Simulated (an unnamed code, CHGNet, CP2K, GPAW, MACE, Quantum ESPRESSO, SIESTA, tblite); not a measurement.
# CP2K runs on void in ZrH (64 atoms), part 3 of 3

Aim: run void in ZrH (64 atoms) in CP2K and see how near its forces come to a plane-wave reference.

Program: CP2K 2026.2; the method stands at each step. Banners, paths, timers and routine set-up lines are dropped from the logs unmarked, and long logs keep their key lines alone; longer cuts are marked.

So far. Step 7 (PBE, DZVP-MOLOPT-SR, 600/30 Ry, diagonalisation): Against the first run (3.7 %), the force difference from the reference is 3.8 %: the change moves forces by 2.8 meV/Å r.m.s., so most of the difference comes from elsewhere.

### Step 8. PBE+D3, DZVP-MOLOPT-SR, 600/50 Ry, diagonalisation

Method: Kohn-Sham DFT, PBE+D3, GTH-PBE pseudopotentials, Gaussian and plane waves, DZVP-MOLOPT-SR-GTH, diagonalisation.

input.inp

```
&GLOBAL
  PROJECT cell
  RUN_TYPE ENERGY_FORCE
  PRINT_LEVEL LOW
&END GLOBAL
&FORCE_EVAL
  METHOD QS
  STRESS_TENSOR ANALYTICAL
  &DFT
    BASIS_SET_FILE_NAME BASIS_MOLOPT
    POTENTIAL_FILE_NAME GTH_POTENTIALS
    &MGRID
      CUTOFF 600
      REL_CUTOFF 50
      NGRIDS 5
    &END MGRID
    &QS
      EPS_DEFAULT 1.0E-12
    &END QS
    &SCF
      SCF_GUESS ATOMIC
      EPS_SCF 5.0E-06
      MAX_SCF 200
      ADDED_MOS 36
      &DIAGONALIZATION
        ALGORITHM STANDARD
      &END DIAGONALIZATION
      &SMEAR ON
        METHOD FERMI_DIRAC
        ELECTRONIC_TEMPERATURE [K] 580
      &END SMEAR
      &MIXING
        METHOD BROYDEN_MIXING
        ALPHA 0.15
        NBROYDEN 12
      &END MIXING
      &PRINT
        &RESTART OFF
        &END RESTART
      &END PRINT
    &END SCF
    &XC
      &XC_FUNCTIONAL PBE
      &END XC_FUNCTIONAL
      &VDW_POTENTIAL
        POTENTIAL_TYPE PAIR_POTENTIAL
        &PAIR_POTENTIAL
          TYPE DFTD3
          PARAMETER_FILE_NAME dftd3.dat
          REFERENCE_FUNCTIONAL PBE
        &END PAIR_POTENTIAL
      &END VDW_POTENTIAL
    &END XC
    &PRINT
      &MULLIKEN ON
      &END MULLIKEN
      &HIRSHFELD ON
        SHAPE_FUNCTION DENSITY
      &END HIRSHFELD
      &MO ON
        EIGENVALUES T
        OCCUPATION_NUMBERS T
        MO_INDEX_RANGE 197 220
        &EACH
          QS_SCF 0
        &END EACH
        ADD_LAST NUMERIC
      &END MO
    &END PRINT
  &END DFT
  &SUBSYS
    &CELL
      A 9.72840 0.00000 0.00000
      B 0.00000 9.72840 0.00000
      C 0.00000 0.00000 9.89600
    &END CELL
    &COORD
[... 64 atom lines left out: the same atoms as in the first run ...]
    &END COORD
    &KIND Zr
      BASIS_SET DZVP-MOLOPT-SR-GTH-q12
      POTENTIAL GTH-PBE-q12
    &END KIND
    &KIND H
      BASIS_SET DZVP-MOLOPT-SR-GTH-q1
      POTENTIAL GTH-PBE-q1
    &END KIND
  &END SUBSYS
  &PRINT
    &FORCES ON
    &END FORCES
    &STRESS_TENSOR ON
    &END STRESS_TENSOR
  &END PRINT
&END FORCE_EVAL
```

Launch:

```
> OMP_NUM_THREADS=2 cp2k.psmp -i input.inp > output.txt
```

Numbers of over 12 decimals in the logs are rounded to 6 here.

Log:

```text
CP2K| version string:                                       CP2K version 2026.2
 CP2K| Input file name                                                 input.inp
 GLOBAL| Basis set file name                                        BASIS_MOLOPT
 GLOBAL| Potential file name                                      GTH_POTENTIALS
 GLOBAL| Run type                                                   ENERGY_FORCE
 GLOBAL| Total number of message passing processes                             1
 GLOBAL| Number of threads for this process                                    2
 TOTAL NUMBERS AND MAXIMUM NUMBERS
  Total number of            - Atomic kinds:                                   2
                             - Atoms:                                         64
[... lines left out ...]
                        Smear method:                                FERMI_DIRAC
[... lines left out ...]
 Number of electrons:                                                        416
[... lines left out ...]
  Step     Update method    Convergence         Total energy    Change
[... lines left out ...]
  *** SCF run converged in    19 steps ***
[... lines left out ...]
  Fermi energy:                                                 0.324103
  Total energy:                                             -1527.537941
  Total energy (extrapolated to T->0):                      -1527.531802
[... lines left out ...]
 MO| E(Fermi):            0.324103 a.u.          8.819284 eV
[... lines left out ...]
 !-----------------------------------------------------------------------------!
 !-----------------------------------------------------------------------------!
                           Hirshfeld Charges
  #Atom  Element  Kind  Ref Charge     Population                    Net charge
      1       Zr     1      12.000         11.859                         0.141
      2       Zr     1      12.000         11.861                         0.139
      3       H      2       1.000          1.138                        -0.138
[...]
63       Zr     1      12.000         11.854                         0.146
     64       H      2       1.000          1.156                        -0.156
  Total Charge                                                            0.001
 !-----------------------------------------------------------------------------!
 ENERGY| Total FORCE_EVAL ( QS ) energy [hartree]          -1527.537755
 FORCES| Atomic forces [hartree/bohr]
 FORCES|   Atom     x               y               z               |f|
 FORCES|      1 -3.53611958E-03  2.21418722E-02  2.67565709E-04   2.24240549E-02
 FORCES|      2 -9.65969467E-03 -2.57338117E-03  3.81229206E-03   1.06988580E-02
 FORCES|      3 -1.40329862E-03  7.33560346E-04 -4.91125813E-03   5.16021456E-03
[...]
FORCES|     63  2.52395596E-03 -4.70773854E-03 -6.71958480E-04   5.38374256E-03
 FORCES|     64 -7.29041483E-03 -5.44027092E-03  2.57288958E-03   9.45338335E-03
 FORCES| Sum    -1.33413872E-05 -1.41535001E-05  4.99255147E-06
 FORCES| Total atomic force                                       2.00808303E-05
 STRESS| Analytical stress tensor [bar]
 STRESS|                        x                   y                   z
 STRESS|      x       -5.99310227671E+04   2.21611105896E+02  -2.99867021553E+03
 STRESS|      y        2.21611105896E+02  -5.66650807243E+04   2.85059996972E+02
 STRESS|      z       -2.99867021553E+03   2.85059996972E+02  -3.57320873398E+04
 STRESS| 1/3 Trace                                            -5.07760636104E+04
```

Numbers from this run, and their distance from the reference:

| Item | Value |
| --- | --- |
| r.m.s. force component | 0.3872 eV/Å |
| r.m.s. difference of force components | 18.8 meV/Å |
| longest difference of force vectors | 90.44 meV/Å |
| force difference over r.m.s. force | 4.853 % |
| slope of forces against the reference's | 0.9985 |
| correlation of force components | 0.9988 |
| pressure | -5.078 GPa |
| pressure difference | -3.656 GPa |

Against the first run (3.7 %), the force difference from the reference is 4.9 %; the model has changed, so this is no error of the program alone.

### Step 9. PBE, DZVP-MOLOPT-SR, 300/50 Ry, diagonalisation

Method: Kohn-Sham DFT, PBE, GTH-PBE pseudopotentials, Gaussian and plane waves, DZVP-MOLOPT-SR-GTH, diagonalisation.

Changes to input.inp since step 8:

```diff
@@ -12,5 +12,4 @@
     &MGRID
-      CUTOFF 600
+      CUTOFF 300
       REL_CUTOFF 50
-      NGRIDS 5
     &END MGRID
@@ -44,10 +43,2 @@
       &END XC_FUNCTIONAL
-      &VDW_POTENTIAL
-        POTENTIAL_TYPE PAIR_POTENTIAL
-        &PAIR_POTENTIAL
-          TYPE DFTD3
-          PARAMETER_FILE_NAME dftd3.dat
-          REFERENCE_FUNCTIONAL PBE
-        &END PAIR_POTENTIAL
-      &END VDW_POTENTIAL
     &END XC
@@ -76,5 +67,6 @@
     &END CELL
-    &COORD
-[... 64 atom lines left out: the same atoms as in the first run ...]
-    &END COORD
+    &TOPOLOGY
+      COORD_FILE_NAME structure.xyz
+      COORD_FILE_FORMAT XYZ
+    &END TOPOLOGY
     &KIND Zr
```

structure.xyz

```xyz
64

[... 64 atom lines left out: the same atoms as in the first run ...]
```

Log:

```text
CP2K| version string:                                       CP2K version 2026.2
 CP2K| Input file name                                                 input.inp
 GLOBAL| Basis set file name                                        BASIS_MOLOPT
 GLOBAL| Potential file name                                      GTH_POTENTIALS
 GLOBAL| Run type                                                   ENERGY_FORCE
 GLOBAL| Total number of message passing processes                             1
 GLOBAL| Number of threads for this process                                    2
 TOTAL NUMBERS AND MAXIMUM NUMBERS
  Total number of            - Atomic kinds:                                   2
                             - Atoms:                                         64
[... lines left out ...]
                        Smear method:                                FERMI_DIRAC
[... lines left out ...]
 Number of electrons:                                                        416
[... lines left out ...]
  Step     Update method    Convergence         Total energy    Change
[... lines left out ...]
  *** SCF run converged in    19 steps ***
[... lines left out ...]
  Fermi energy:                                                 0.324103
  Total energy:                                             -1527.024087
  Total energy (extrapolated to T->0):                      -1527.017949
[... lines left out ...]
 MO| E(Fermi):            0.324103 a.u.          8.819283 eV
[... lines left out ...]
 !-----------------------------------------------------------------------------!
 !-----------------------------------------------------------------------------!
                           Hirshfeld Charges
  #Atom  Element  Kind  Ref Charge     Population                    Net charge
      1       Zr     1      12.000         11.859                         0.141
      2       Zr     1      12.000         11.861                         0.139
      3       H      2       1.000          1.137                        -0.137
[...]
63       Zr     1      12.000         11.855                         0.145
     64       H      2       1.000          1.156                        -0.156
  Total Charge                                                            0.001
 !-----------------------------------------------------------------------------!
 ENERGY| Total FORCE_EVAL ( QS ) energy [hartree]          -1527.023902
 FORCES| Atomic forces [hartree/bohr]
 FORCES|   Atom     x               y               z               |f|
 FORCES|      1 -3.67009067E-03  2.25415453E-02  2.52345836E-04   2.28397572E-02
 FORCES|      2 -9.46074119E-03 -2.60041120E-03  4.14457428E-03   1.06510684E-02
 FORCES|      3 -1.40538546E-03  7.10375687E-04 -4.93405589E-03   5.17925182E-03
[...]
FORCES|     63  2.72012580E-03 -4.85655129E-03 -8.41735769E-04   5.62971526E-03
 FORCES|     64 -7.35667146E-03 -5.52517225E-03  2.59550876E-03   9.55954021E-03
 FORCES| Sum    -7.23949433E-05 -1.35910691E-04 -2.10413326E-04
 FORCES| Total atomic force                                       2.60742232E-04
 STRESS| Analytical stress tensor [bar]
 STRESS|                        x                   y                   z
 STRESS|      x       -3.01450537143E+04   2.54358969228E+02  -3.01037767148E+03
 STRESS|      y        2.54358969228E+02  -2.69920182577E+04   3.27357888161E+02
 STRESS|      z       -3.01037767148E+03   3.27357888161E+02  -4.13686451001E+03
 STRESS| 1/3 Trace                                            -2.04246454940E+04
```

Numbers from this run, and their distance from the reference:

```
r.m.s. force component                          : 0.3888 eV/Å
r.m.s. difference of force components           : 14.39 meV/Å
longest difference of force vectors             : 84.65 meV/Å
force difference over r.m.s. force              : 3.714 %
slope of forces against the reference's         : 1.003
correlation of force components                 : 0.9993
pressure                                        : -2.042 GPa
pressure difference                             : -0.6211 GPa
energy less the same-level run's                : -0.0035 meV/atom
r.m.s. force difference from the same-level run : 0.93 meV/Å
```

This is a coarse setting, run to see what it loses.

Against the first run (3.7 %), the force difference from the reference is 3.7 %: the change moves forces by 0.93 meV/Å r.m.s., so most of the difference comes from elsewhere.

### Step 10. LDA, DZVP-MOLOPT-SR, 600/50 Ry, diagonalisation

Method: Kohn-Sham DFT, LDA, GTH-PADE pseudopotentials, Gaussian and plane waves, DZVP-MOLOPT-SR-GTH, diagonalisation.

Changes to input.inp since step 9:

```diff
@@ -12,4 +12,5 @@
     &MGRID
-      CUTOFF 300
+      CUTOFF 600
       REL_CUTOFF 50
+      NGRIDS 5
     &END MGRID
@@ -41,3 +42,3 @@
     &XC
-      &XC_FUNCTIONAL PBE
+      &XC_FUNCTIONAL PADE
       &END XC_FUNCTIONAL
@@ -73,3 +74,3 @@
       BASIS_SET DZVP-MOLOPT-SR-GTH-q12
-      POTENTIAL GTH-PBE-q12
+      POTENTIAL GTH-PADE-q12
     &END KIND
@@ -77,3 +78,3 @@
       BASIS_SET DZVP-MOLOPT-SR-GTH-q1
-      POTENTIAL GTH-PBE-q1
+      POTENTIAL GTH-PADE-q1
     &END KIND
```

structure.xyz is that of step 9.

Log:

```text
CP2K| version string:                                       CP2K version 2026.2
 CP2K| Input file name                                                 input.inp
 GLOBAL| Basis set file name                                        BASIS_MOLOPT
 GLOBAL| Potential file name                                      GTH_POTENTIALS
[... lines left out ...]
 Number of electrons:                                                        416
[... lines left out ...]
  Step     Update method    Convergence         Total energy    Change
[... lines left out ...]
  *** SCF run converged in    19 steps ***
[... lines left out ...]
  Fermi energy:                                                 0.314142
  Total energy:                                             -1528.956714
  Total energy (extrapolated to T->0):                      -1528.950098
[... lines left out ...]
 MO| E(Fermi):            0.314142 a.u.          8.548240 eV
[... lines left out ...]
 ENERGY| Total FORCE_EVAL ( QS ) energy [hartree]          -1528.956572
[... lines left out ...]
 FORCES|      1 -3.11218386E-03  2.14172755E-02 -3.71571639E-05   2.16422447E-02
 FORCES|      2 -9.23394587E-03 -2.55785380E-03  3.97528154E-03   1.03735836E-02
 FORCES|      3 -1.36585467E-03  7.59115215E-04 -4.81883313E-03   5.06586297E-03
[...]
FORCES|     63  5.61653159E-03 -2.63907826E-03  5.68046081E-04   6.23159992E-03
 FORCES|     64 -6.19247285E-03 -5.42127616E-03  3.30800012E-03   8.87016460E-03
 FORCES| Sum    -1.48304050E-05 -1.38025464E-05  2.94251790E-06
 FORCES| Total atomic force                                       2.04721667E-05
 STRESS| Analytical stress tensor [bar]
 STRESS|                        x                   y                   z
 STRESS|      x       -8.36609478687E+04   3.09550078895E+02  -3.02856866588E+03
 STRESS|      y        3.09550078895E+02  -7.89119919340E+04   4.37313842308E+01
 STRESS|      z       -3.02856866588E+03   4.37313842308E+01  -5.24200752423E+04
 STRESS| 1/3 Trace                                            -7.16643383483E+04
```

Against the reference:

```yaml
r_m_s_force_component: 0.3687 eV/Å
r_m_s_difference_of_force_components: 57.28 meV/Å
longest_difference_of_force_vectors: 276.9 meV/Å
force_difference_over_r_m_s_force: 14.79 %
slope_of_forces_against_the_reference_s: 0.942
correlation_of_force_components: 0.9897
pressure: -7.166 GPa
pressure_difference: -5.745 GPa
```

Against the first run (3.7 %), the force difference from the reference is 15 %; the model has changed, so this is no error of the program alone.

### Step 11. Side by side

Differences are against the plane-wave reference, forces as r.m.s. over components; share is that over the reference's r.m.s. force, slope the least-squares factor from reference forces to these. Total energies of different programs have different zeros and aren't compared.

| run | Δ force, r.m.s. (meV/Å) | share (%) | slope | Δ pressure (GPa) | cores |
| --- | --- | --- | --- | --- | --- |
| reference | - | - | - | - | 4 |
| CP2K PBE, DZVP-MOLOPT-SR, 600/50 Ry, diagonalisation | 14.3 | 3.70 | 1.002 | -0.621 | 2 |
| CP2K PBE, TZV2P-MOLOPT (SR for Zr), 600/50 Ry, diagonalisation | 4.64 | 1.20 | 1.005 | -0.0506 | 4 |
| CP2K PBE, SZV-MOLOPT-SR, 600/50 Ry, diagonalisation (coarse) | 209 | 53.9 | 0.838 | -7.47 | 1 |
| CP2K r2SCAN, SCAN potentials, DZVP-UZH(SCAN), 800/50 Ry, diagonalisation | 41.5 | 10.7 | 1.071 | 0.676 | 4 |
| CP2K PBE, DZVP-MOLOPT-SR, 420/50 Ry, diagonalisation (coarse) | 14.3 | 3.70 | 1.003 | -0.621 | 2 |
| CP2K PBE, DZVP-MOLOPT-SR, 600/30 Ry, diagonalisation (coarse) | 14.9 | 3.85 | 0.998 | -0.62 | 2 |
| CP2K PBE+D3, DZVP-MOLOPT-SR, 600/50 Ry, diagonalisation | 18.8 | 4.85 | 0.999 | -3.66 | 2 |
| CP2K PBE, DZVP-MOLOPT-SR, 300/50 Ry, diagonalisation (coarse) | 14.4 | 3.71 | 1.003 | -0.621 | 2 |
| CP2K LDA, DZVP-MOLOPT-SR, 600/50 Ry, diagonalisation | 57.3 | 14.8 | 0.942 | -5.75 | 2 |

Rows marked coarse were listed beforehand as settings not expected to be converged; some can still land near the reference.

Mean charges by element (e), by run and scheme:

```
                                                                     run     scheme     Zr      H
                                                               reference     Löwdin  +0.26  -0.19
                    CP2K PBE, DZVP-MOLOPT-SR, 600/50 Ry, diagonalisation   Mulliken  +0.04  -0.04
                    CP2K PBE, DZVP-MOLOPT-SR, 600/50 Ry, diagonalisation  Hirshfeld  +0.15  -0.15
          CP2K PBE, TZV2P-MOLOPT (SR for Zr), 600/50 Ry, diagonalisation   Mulliken  +0.32  -0.32
          CP2K PBE, TZV2P-MOLOPT (SR for Zr), 600/50 Ry, diagonalisation  Hirshfeld  +0.15  -0.15
CP2K r2SCAN, SCAN potentials, DZVP-UZH(SCAN), 800/50 Ry, diagonalisation   Mulliken  +0.16  -0.16
CP2K r2SCAN, SCAN potentials, DZVP-UZH(SCAN), 800/50 Ry, diagonalisation  Hirshfeld  +0.16  -0.16
                    CP2K PBE, DZVP-MOLOPT-SR, 420/50 Ry, diagonalisation   Mulliken  +0.04  -0.04
                    CP2K PBE, DZVP-MOLOPT-SR, 420/50 Ry, diagonalisation  Hirshfeld  +0.15  -0.15
                 CP2K PBE+D3, DZVP-MOLOPT-SR, 600/50 Ry, diagonalisation   Mulliken  +0.04  -0.04
                 CP2K PBE+D3, DZVP-MOLOPT-SR, 600/50 Ry, diagonalisation  Hirshfeld  +0.15  -0.15
                    CP2K LDA, DZVP-MOLOPT-SR, 600/50 Ry, diagonalisation   Mulliken   0.00   0.00
                    CP2K LDA, DZVP-MOLOPT-SR, 600/50 Ry, diagonalisation  Hirshfeld  +0.14  -0.14
```

The reference's Löwdin charges lack the electrons that the projection spills, 0.039 e an atom on average.

Within one program, basis, potentials and functional, energies share a zero. Each run against its twin at the usual cutoff or grid and solver:

```csv
run,twin,Δ energy (meV/atom),"Δ force, r.m.s. (meV/Å)"
"CP2K PBE, DZVP-MOLOPT-SR, 420/50 Ry, diagonalisation","DZVP-MOLOPT-SR, 600/50 Ry, diagonalisation",-0.0031,0.097
"CP2K PBE, DZVP-MOLOPT-SR, 600/30 Ry, diagonalisation","DZVP-MOLOPT-SR, 600/50 Ry, diagonalisation",-0.0562,2.81
"CP2K PBE, DZVP-MOLOPT-SR, 300/50 Ry, diagonalisation","DZVP-MOLOPT-SR, 600/50 Ry, diagonalisation",-0.0035,0.93
```

Further runs of this program without a result: CP2K GFN1-xTB, diagonalisation (not converged).

### Step 12. Outcome

```yaml
nearest_in_forces: CP2K PBE, TZV2P-MOLOPT (SR for Zr), 600/50 Ry, diagonalisation, 1.2 %
```

**Reading.** The PBE runs in local orbitals, coarse settings apart, differ by 1.2 % (CP2K PBE, TZV2P-MOLOPT (SR for Zr), 600/50 Ry, diagonalisation) to 3.7 % (CP2K PBE, DZVP-MOLOPT-SR, 600/50 Ry, diagonalisation); basis, grid and potentials can all enter. Rows with another functional or a dispersion term differ by 4.9 % (CP2K PBE+D3, DZVP-MOLOPT-SR, 600/50 Ry, diagonalisation) to 15 % (CP2K LDA, DZVP-MOLOPT-SR, 600/50 Ry, diagonalisation), which mixes the change of model with differences of basis and potentials, some of them made for another functional. Runs with settings chosen to be coarse differ by 3.7 % (CP2K PBE, DZVP-MOLOPT-SR, 420/50 Ry, diagonalisation) to 54 % (CP2K PBE, SZV-MOLOPT-SR, 600/50 Ry, diagonalisation), their programs' other errors included. In pressure, CP2K PBE, SZV-MOLOPT-SR, 600/50 Ry, diagonalisation misses by -7.5 GPa, at the same functional. Charges hang on scheme and program or settings: among these rows the mean for Zr runs from -0.00 to +0.32 e. The runs have no spin polarisation, so any moments at edges, vacancies or dangling bonds can't form. The electronic-structure runs sample only Γ, in a cell whose shortest periodic width is 10 Å, which is coarse for a cell with partly filled levels.

[Also dropped from logs without a mark: logging warnings of Python, and SIESTA's first energy breakdown and zero terms.]

[Logs are printed without paths, hosts, clocks, repeated set-up lines and the standing remarks that a program may print on its own settings, such as how far it seeks lower states.]

[Hosts, paths, dates, database ids (printed as entryN), source tags and the programs' standing remarks are cut or masked in the printed files.]

[This study's Quantum ESPRESSO runs used version 7.5.]
